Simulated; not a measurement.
# RbHO (Cmc2_1): what size, symmetry and threads cost in G0W0

How does the cost of G0W0 grow with the cell? The test case is RbHO (Cmc2_1).

Main program and level: unnamed code; G0W0 on LDA, plane waves, PAW.

This is a report of a sequence of runs, with most program output left out.

## (1) The starting structure

It takes space group Cmc2_1 (No. 36, orthorhombic). The conventional cell has a = 4.118 Å, b = 10.788 Å, c = 4.203 Å, α = 90.00°, β = 90.00°, γ = 90.00°. Rb has 4 H at 2.80 to 2.82 Å and 7 O at 2.87 to 3.23 Å nearest. H has 2 O at 1.00 to 1.90 Å and 2 H at 2.20 Å and 4 Rb at 2.80 to 2.82 Å nearest. O has 3 H at 1.00 to 3.13 Å and 7 Rb at 2.87 to 3.23 Å nearest. Farther neighbours and most contacts between anions are not listed.

As a file:

```cif
data_structure
_symmetry_space_group_name_H-M 'P 1'
_symmetry_Int_Tables_number 1
_cell_length_a 5.7736
_cell_length_b 5.7736
_cell_length_c 4.2027
_cell_angle_alpha 90.000
_cell_angle_beta 90.000
_cell_angle_gamma 138.216
_cell_volume 93.35
loop_
_atom_site_label
_atom_site_type_symbol
_atom_site_fract_x
_atom_site_fract_y
_atom_site_fract_z
_atom_site_occupancy
Rb1 Rb 0.63756 0.36244 0.26679 1
Rb2 Rb 0.36244 0.63756 0.76679 1
H3 H 0.97013 0.02987 0.40118 1
H4 H 0.02987 0.97013 0.90118 1
O5 O 0.90728 0.09272 0.22743 1
O6 O 0.09272 0.90728 0.72743 1
```

The cell is the Materials Project's (PBE, PBE+U or r2SCAN) relaxed one; the ions were relaxed with LDA. The default PAW set here is soft_2. Its files were made with PBE.

## (2) 6 atoms (1×1×1 cells), 4×4×2 mesh

G0W0 replaces the xc potential by the self-energy, built once from these orbitals. Only a window of levels is corrected, while the sums run over the empty bands that the input names.

The input, input.yaml:

```yaml
crystal:
  lattice:
    - [2.0588963, -5.39404481, 0.0]
    - [2.0588963, 5.39404481, 0.0]
    - [0.0, 0.0, 4.20268733]
  atoms:
    - { symbol: Rb, position: [0.6375624967, 0.3624375033, 0.2667889514] }
    - { symbol: Rb, position: [0.3624375033, 0.6375624967, 0.7667889514] }
    - { symbol: H, position: [0.9701330206, 0.0298669794, 0.40117527] }
    - { symbol: H, position: [0.0298669794, 0.9701330206, 0.90117527] }
    - { symbol: O, position: [0.907283894, 0.092716106, 0.2274277885] }
    - { symbol: O, position: [0.092716106, 0.907283894, 0.7274277885] }
kpoints:
  mp_grid: { grid: [4, 4, 2] }
hamiltonian:
  xc: lda
scf:
  occupations: { method: fixed }
gw:
  n_empty_bands: 98
  ecut_chi: 60.0
  qp_bands: [v1, c1]
  qp_kpoints: band_edges
  screening: { model: contour_deformation }
```

Run with:

```console
$ dft run input.yaml --threads 8 --pin off --max-ram 36864MiB --backend cpu --events-out ev --progress --plain --runs-dir out
```

Elapsed: 9.8 s, on 8 threads of Arm Neoverse V1, shared host; peak memory 0.92 GiB.

This step gave:

- bands summed: 114
- RPA ε∞ on this mesh (eigenvalues): 2.606, 2.650, 2.659
- plane waves in the screening matrix: 105
- q-points in the mesh: 32
- G0W0 gap on the mesh: 5.536 eV
- k of the valence top: 0, 0, 0
- k of the conduction bottom: 0, 0, 0
- starting gap on the mesh: 3.320 eV
- Z at the valence top: 0.7603
- Z at the conduction bottom: 0.8563
- least direct G0W0 gap on the computed points: 5.536 eV

The gap on the mesh goes from 3.32 eV to 5.54 eV, a correction of +2.22 eV. Between the two edge states, bare exchange in place of the xc potential would open the gap by 10.23 eV, and correlation takes back 8.02 eV.

## (3) No symmetry, 4×4×2 mesh

Edit input.yaml of step 2 so:

```diff
@@ -12,2 +12,3 @@
     - { symbol: O, position: [0.092716106, 0.907283894, 0.7274277885] }
+  symmetry: { detect: false }
 kpoints:
```

Elapsed: 15 s, on 8 threads; peak memory 0.94 GiB; 1.7 min of CPU time.

This step gave:

```yaml
bands_summed: 114
rpa_eps_infinity_on_this_mesh_eigenvalues: 2.606, 2.650, 2.659
plane_waves_in_the_screening_matrix: 105
g0w0_gap_on_the_mesh: 5.536 eV
k_of_the_valence_top: 0, 0, 0
k_of_the_conduction_bottom: 0, 0, 0
starting_gap_on_the_mesh: 3.320 eV
least_direct_g0w0_gap_on_the_computed_points: 5.536 eV
```

Against the run with 4×4×2 mesh, 98 empty bands, screening to 60 eV, the gap moves by +0.000 eV.

## (4) 1 thread, 4×4×2 mesh

Edit input.yaml of step 3 so:

```diff
@@ -12,3 +12,2 @@
     - { symbol: O, position: [0.092716106, 0.907283894, 0.7274277885] }
-  symmetry: { detect: false }
 kpoints:
```

Run with:

```console
$ dft run input.yaml --threads 1 --pin off --max-ram 36864MiB --backend cpu --events-out ev --progress --plain --runs-dir out
```

It took 52 s on 1 thread; peak memory 0.49 GiB.

This step gave:

* bands summed: 114
* RPA ε∞ on this mesh (eigenvalues): 2.606, 2.650, 2.659
* plane waves in the screening matrix: 105
* G0W0 gap on the mesh: 5.536 eV
* k of the valence top: 0, 0, 0
* k of the conduction bottom: 0, 0, 0
* starting gap on the mesh: 3.320 eV
* least direct G0W0 gap on the computed points: 5.536 eV

Against the run with 4×4×2 mesh, 98 empty bands, screening to 60 eV, the gap moves by +0.000 eV.

## (5) 2 threads, 4×4×2 mesh

input.yaml is that of step 4.

Run with:

```console
$ dft run input.yaml --threads 2 --pin off --max-ram 36864MiB --backend cpu --events-out ev --progress --plain --runs-dir out
```

Wall time 27 s (2 threads); peak memory 0.55 GiB; 53 s of CPU time.

(Unchanged from step 3.)

Against the run with 4×4×2 mesh, 98 empty bands, screening to 60 eV, the gap moves by +0.000 eV.

## (6) 4 threads, 4×4×2 mesh

input.yaml is that of step 5.

Run with:

```console
$ dft run input.yaml --threads 4 --pin off --max-ram 36864MiB --backend cpu --events-out ev --progress --plain --runs-dir out
```

Elapsed: 15 s, on 4 threads; peak memory 0.68 GiB; 55 s of CPU time.

(Unchanged from step 3.)

Against the run with 4×4×2 mesh, 98 empty bands, screening to 60 eV, the gap moves by +0.000 eV.

## (7) 12 atoms (1×1×2 cells), 4×4×1 mesh

The input, input.yaml:

```yaml
crystal:
  lattice:
    - [2.0588963, -5.39404481, 0.0]
    - [2.0588963, 5.39404481, 0.0]
    - [0.0, 0.0, 8.40537466]
  atoms:
    - { symbol: Rb, position: [0.6375624967, 0.3624375033, 0.1333944757] }
    - { symbol: Rb, position: [0.3624375033, 0.6375624967, 0.3833944757] }
    - { symbol: H, position: [0.9701330206, 0.0298669794, 0.200587635] }
    - { symbol: H, position: [0.0298669794, 0.9701330206, 0.450587635] }
    - { symbol: O, position: [0.907283894, 0.092716106, 0.1137138943] }
    - { symbol: O, position: [0.092716106, 0.907283894, 0.3637138943] }
    - { symbol: Rb, position: [0.6375624967, 0.3624375033, 0.6333944757] }
    - { symbol: Rb, position: [0.3624375033, 0.6375624967, 0.8833944757] }
    - { symbol: H, position: [0.9701330206, 0.0298669794, 0.700587635] }
    - { symbol: H, position: [0.0298669794, 0.9701330206, 0.950587635] }
    - { symbol: O, position: [0.907283894, 0.092716106, 0.6137138943] }
    - { symbol: O, position: [0.092716106, 0.907283894, 0.8637138943] }
kpoints:
  mp_grid: { grid: [4, 4, 1] }
hamiltonian:
  xc: lda
scf:
  occupations: { method: fixed }
gw:
  n_empty_bands: 196
  ecut_chi: 60.0
  qp_bands: [v1, c1]
  qp_kpoints: band_edges
  screening: { model: contour_deformation }
```

Run with:

```console
$ dft run input.yaml --threads 8 --pin off --max-ram 36864MiB --backend cpu --events-out ev --progress --plain --runs-dir out
```

Elapsed: 18 s, on 8 threads; peak memory 2.3 GiB; 2.2 min of CPU time.

This step gave:

```yaml
bands_summed: 228
rpa_eps_infinity_on_this_mesh_eigenvalues: 2.606, 2.650, 2.659
plane_waves_in_the_screening_matrix: 207
g0w0_gap_on_the_mesh: 5.536 eV
k_of_the_valence_top: 0, 0, 0
k_of_the_conduction_bottom: 0, 0, 0
starting_gap_on_the_mesh: 3.320 eV
least_direct_g0w0_gap_on_the_computed_points: 5.536 eV
```

The gap on the mesh goes from 3.32 eV to 5.54 eV, a correction of +2.22 eV. Between the two edge states, bare exchange in place of the xc potential would open the gap by 10.23 eV, and correlation takes back 8.02 eV.

## (8) 24 atoms (2×1×2 cells), 2×4×1 mesh

The input, input.yaml:

```yaml
crystal:
  lattice:
    - [4.1177926, -10.78808962, 0.0]
    - [2.0588963, 5.39404481, 0.0]
    - [0.0, 0.0, 8.40537466]
  atoms:
    - { symbol: Rb, position: [0.3187812484, 0.3624375033, 0.1333944757] }
    - { symbol: Rb, position: [0.1812187516, 0.6375624967, 0.3833944757] }
    - { symbol: H, position: [0.4850665103, 0.0298669794, 0.200587635] }
    - { symbol: H, position: [0.0149334897, 0.9701330206, 0.450587635] }
    - { symbol: O, position: [0.453641947, 0.092716106, 0.1137138943] }
    - { symbol: O, position: [0.046358053, 0.907283894, 0.3637138943] }
    - { symbol: Rb, position: [0.3187812484, 0.3624375033, 0.6333944757] }
    - { symbol: Rb, position: [0.1812187516, 0.6375624967, 0.8833944757] }
    - { symbol: H, position: [0.4850665103, 0.0298669794, 0.700587635] }
    - { symbol: H, position: [0.0149334897, 0.9701330206, 0.950587635] }
    - { symbol: O, position: [0.453641947, 0.092716106, 0.6137138943] }
    - { symbol: O, position: [0.046358053, 0.907283894, 0.8637138943] }
    - { symbol: Rb, position: [0.8187812484, 0.3624375033, 0.1333944757] }
    - { symbol: Rb, position: [0.6812187516, 0.6375624967, 0.3833944757] }
    - { symbol: H, position: [0.9850665103, 0.0298669794, 0.200587635] }
    - { symbol: H, position: [0.5149334897, 0.9701330206, 0.450587635] }
    - { symbol: O, position: [0.953641947, 0.092716106, 0.1137138943] }
    - { symbol: O, position: [0.546358053, 0.907283894, 0.3637138943] }
    - { symbol: Rb, position: [0.8187812484, 0.3624375033, 0.6333944757] }
    - { symbol: Rb, position: [0.6812187516, 0.6375624967, 0.8833944757] }
    - { symbol: H, position: [0.9850665103, 0.0298669794, 0.700587635] }
    - { symbol: H, position: [0.5149334897, 0.9701330206, 0.950587635] }
    - { symbol: O, position: [0.953641947, 0.092716106, 0.6137138943] }
    - { symbol: O, position: [0.546358053, 0.907283894, 0.8637138943] }
kpoints:
  mp_grid: { grid: [2, 4, 1] }
hamiltonian:
  xc: lda
scf:
  occupations: { method: fixed }
gw:
  n_empty_bands: 392
  ecut_chi: 60.0
  qp_bands: [v1, c1]
  qp_kpoints: band_edges
  screening: { model: contour_deformation }
```

The job ended after 84 s (8 threads; peak memory 6.7 GiB; 10 min of CPU time).

Numbers from this step:

| Item | Value |
| --- | --- |
| bands summed | 456 |
| RPA ε∞ on this mesh (eigenvalues) | 2.606, 2.650, 2.659 |
| plane waves in the screening matrix | 401 |
| G0W0 gap on the mesh | 5.536 eV |
| k of the valence top | 0, 0, 0 |
| k of the conduction bottom | 0, 0, 0 |
| starting gap on the mesh | 3.320 eV |
| least direct G0W0 gap on the computed points | 5.536 eV |

The gap on the mesh goes from 3.32 eV to 5.54 eV, a correction of +2.22 eV. Between the two edge states, bare exchange in place of the xc potential would open the gap by 10.23 eV, and correlation takes back 8.02 eV.

## (9) 48 atoms (2×2×2 cells), 2×2×1 mesh

The input, input.yaml:

```yaml
crystal:
  lattice:
    - [4.1177926, -10.78808962, 0.0]
    - [4.1177926, 10.78808962, 0.0]
    - [0.0, 0.0, 8.40537466]
  atoms:
    - { symbol: Rb, position: [0.3187812484, 0.1812187516, 0.1333944757] }
    - { symbol: Rb, position: [0.1812187516, 0.3187812484, 0.3833944757] }
    - { symbol: H, position: [0.4850665103, 0.0149334897, 0.200587635] }
    - { symbol: H, position: [0.0149334897, 0.4850665103, 0.450587635] }
    - { symbol: O, position: [0.453641947, 0.046358053, 0.1137138943] }
    - { symbol: O, position: [0.046358053, 0.453641947, 0.3637138943] }
    - { symbol: Rb, position: [0.3187812484, 0.1812187516, 0.6333944757] }
    - { symbol: Rb, position: [0.1812187516, 0.3187812484, 0.8833944757] }
[... 36 atom lines left out ...]
    - { symbol: H, position: [0.9850665103, 0.5149334897, 0.700587635] }
    - { symbol: H, position: [0.5149334897, 0.9850665103, 0.950587635] }
    - { symbol: O, position: [0.953641947, 0.546358053, 0.6137138943] }
    - { symbol: O, position: [0.546358053, 0.953641947, 0.8637138943] }
kpoints:
  mp_grid: { grid: [2, 2, 1] }
hamiltonian:
  xc: lda
scf:
  occupations: { method: fixed }
gw:
  n_empty_bands: 784
  ecut_chi: 60.0
  qp_bands: [v1, c1]
  qp_kpoints: band_edges
  screening: { model: contour_deformation }
```

Wall time 2.9 min (8 threads); peak memory 9.2 GiB; 21 min of CPU time.

Numbers from this step:

```yaml
bands_summed: 912
rpa_eps_infinity_on_this_mesh_eigenvalues: 2.606, 2.650, 2.659
plane_waves_in_the_screening_matrix: 791
g0w0_gap_on_the_mesh: 5.536 eV
k_of_the_valence_top: 0, 0, 0
k_of_the_conduction_bottom: 0, 0, 0
starting_gap_on_the_mesh: 3.320 eV
least_direct_g0w0_gap_on_the_computed_points: 5.536 eV
```

The gap on the mesh goes from 3.32 eV to 5.54 eV, a correction of +2.22 eV. Between the two edge states, bare exchange in place of the xc potential would open the gap by 10.23 eV, and correlation takes back 8.02 eV.

## (10) The runs together

A supercell on the folded mesh samples the same points as the primitive cell, so the gap should stay. Times are wall times on shared hardware, named with each run.

| run | mesh | irreducible k | bands | screening plane waves | threads | gap (eV) | time | CPU time | host memory (GiB) |
| --- | --- | --- | --- | --- | --- | --- | --- | --- | --- |
| 6 atoms (1×1×1 cells) | 4×4×2 | 14 | 114 | 105 | 8 | 5.536 | 9.8 s | 62 s | 0.92 |
| no symmetry | 4×4×2 | 20 | 114 | 105 | 8 | 5.536 | 15 s | 1.7 min | 0.94 |
| 1 thread | 4×4×2 | 14 | 114 | 105 | 1 | 5.536 | 52 s | 53 s | 0.49 |
| 2 threads | 4×4×2 | 14 | 114 | 105 | 2 | 5.536 | 27 s | 53 s | 0.55 |
| 4 threads | 4×4×2 | 14 | 114 | 105 | 4 | 5.536 | 15 s | 55 s | 0.68 |
| 12 atoms (1×1×2 cells) | 4×4×1 | 7 | 228 | 207 | 8 | 5.536 | 18 s | 2.2 min | 2.3 |
| 24 atoms (2×1×2 cells) | 2×4×1 | 6 | 456 | 401 | 8 | 5.536 | 84 s | 10 min | 6.7 |
| 48 atoms (2×2×2 cells) | 2×2×1 | 3 | 912 | 791 | 8 | 5.536 | 2.9 min | 21 min | 9.2 |

## (11) Results

```json
{
  "6 atoms (1×1×1 cells)": "9.8 s, gap 5.54 eV",
  "no symmetry": "15 s, gap 5.54 eV",
  "1 thread": "52 s, gap 5.54 eV",
  "2 threads": "27 s, gap 5.54 eV",
  "4 threads": "15 s, gap 5.54 eV",
  "12 atoms (1×1×2 cells)": "18 s, gap 5.54 eV",
  "24 atoms (2×1×2 cells)": "84 s, gap 5.54 eV",
  "48 atoms (2×2×2 cells)": "2.9 min, gap 5.54 eV"
}
```

**Reading.** From 6 to 48 atoms the gap stays within 0.000 eV, while the time grows 18-fold. Over the last step it grows as about the power 1.0 of the size; fewer k points offset part of the fourth-power cost of the screening. Without symmetry the mesh holds 20 points in place of 14, the time changes by less than twofold and the gap changes by +0.000 eV. Going from 1 to 8 threads speeds the run 5.4-fold, an efficiency of about 67 %. The host was shared, so single times are good to a factor of about two.

[Paths, hosts, dates, memory and timing lines, banners, echoed tables and standing remarks are left out of the program output.]

[Logs are printed without paths, hosts, clocks, repeated set-up lines and the standing remarks that a program may print on its own settings, such as how far it seeks lower states.]

[Runs of the session that timed out or met a known fault of the program may be left out.]

[Cells called generated may have been cut or substituted from an entry of the Crystallography Open Database or the Materials Project.]

[Hosts, paths, dates, database ids (printed as entryN), source tags and the programs' standing remarks are cut or masked in the printed files.]
